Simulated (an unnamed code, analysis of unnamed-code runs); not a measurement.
## Reproducing a measured charge-transition level: As-vacancy pair (E centre) in Si: cost of one run

unnamed code; plane-wave PAW DFT, PBE; relaxation of all atoms of a defect supercell. The cell holds 63 atoms.

File relax1/input.yaml:

```yaml
relax:
  f_tol: 0.02
  max_steps: 80
  random_displacement: { amplitude: 0.12, seed: 110 }
crystal:
  lattice:
    - [10.94333757, 0.0, 0.0]
    - [0.0, 10.94333757, 0.0]
    - [0.0, 0.0, 10.94333757]
  atoms:
    - { symbol: Si, position: [0.0, 0.0, 0.25] }
    - { symbol: Si, position: [0.0, 0.25, 0.0] }
[... 1 atom line left out ...]
    - { symbol: As, position: [0.25, 0.25, 0.25] }
    - { symbol: Si, position: [0.125, 0.125, 0.375] }
    - { symbol: Si, position: [0.125, 0.375, 0.125] }
    - { symbol: Si, position: [0.375, 0.125, 0.125] }
[... 5 atom lines left out ...]
    - { symbol: Si, position: [0.125, 0.375, 0.625] }
    - { symbol: Si, position: [0.375, 0.125, 0.625] }
[... 5 atom lines left out ...]
    - { symbol: Si, position: [0.125, 0.625, 0.375] }
[... 1 atom line left out ...]
    - { symbol: Si, position: [0.375, 0.625, 0.125] }
[... 3 atom lines left out ...]
    - { symbol: Si, position: [0.25, 0.5, 0.5] }
[... 9 atom lines left out ...]
    - { symbol: Si, position: [0.625, 0.125, 0.375] }
[... 4 atom lines left out ...]
    - { symbol: Si, position: [0.5, 0.25, 0.5] }
[... 6 atom lines left out ...]
    - { symbol: Si, position: [0.5, 0.5, 0.25] }
[... 14 atom lines left out ...]
    - { symbol: Si, position: [0.875, 0.875, 0.875] }
  host:
    repeats: [2, 2, 2]
    atoms:
      - { symbol: Si, position: [0.0, 0.0, 0.5] }
      - { symbol: Si, position: [0.0, 0.5, 0.0] }
      # ... 6 more atoms of the perfect host
total_charge: -1
basis:
  ecutwfc: 300
  xc_grid: 2
hamiltonian:
  xc: pbe
kpoints:
  mp_grid: { grid: [1, 1, 1], shift: [0.25, 0.25, 0.25] }
scf:
  occupations: { method: fermi_dirac, width: 0.01 }
  max_iter: 120
output:
  forces: true
  charged_corrections:
    epsilon: 12.99
    static_epsilon: 12.99
    defect_position: [0.3125, 0.3125, 0.3125]
checkpoint:
  write: "../relax1.run"
  compress: false
  write_wavefunctions: true
  write_every: 100000
```

On the command line:

```bash
dft run input.yaml --threads 2 --pin off --max-ram 4710MiB --backend cpu --events-out ev --progress --plain --runs-dir out
```

For reference, a run of the same kind (63 atoms, 1 k-point, 195 bands, 15,515 plane waves and two spins; 160 SCF cycles) took 7.7 min and 1.8 GiB on the same hardware.

**Question.** How long does this run take on 2 threads of Arm Neoverse V2, shared host, and how much memory does it need?

A cutoff of 300 eV is a sphere of radius 8.9 Å⁻¹, so a cell of 1311 Å³ holds about V·G³/6π² = 15,462 plane waves. At two electrons a band, the 264 electrons need 132 bands, and 63 more are carried. The run has 1 k-point, 195 bands and 15,515 plane waves. Taking the work of a cycle as k-points × spins × bands × plane waves, that is 0.5 times the reference, or 3.8 min at the reference's 160 cycles. The run needed 183 SCF cycles over 26 ionic steps, which makes it about 4.4 min. One copy of the wavefunctions takes 0.045 GiB at 16 bytes a coefficient, against 0.09 GiB in the reference; grids, projectors and work arrays come on top. Measured: about 3.7 min, with a peak of 1.1 GiB. The estimate holds within 25 %.

[Logs are printed without paths, hosts, clocks, repeated set-up lines and the standing remarks that a program may print on its own settings, such as how far it seeks lower states.]

[Hosts, paths, dates, database ids (printed as entryN), source tags and the programs' standing remarks are cut or masked in the printed files.]

[For some hosts the program warned that the k-mesh of the response run may be too coarse for force constants and the static dielectric constant; such warnings are not shown here.]
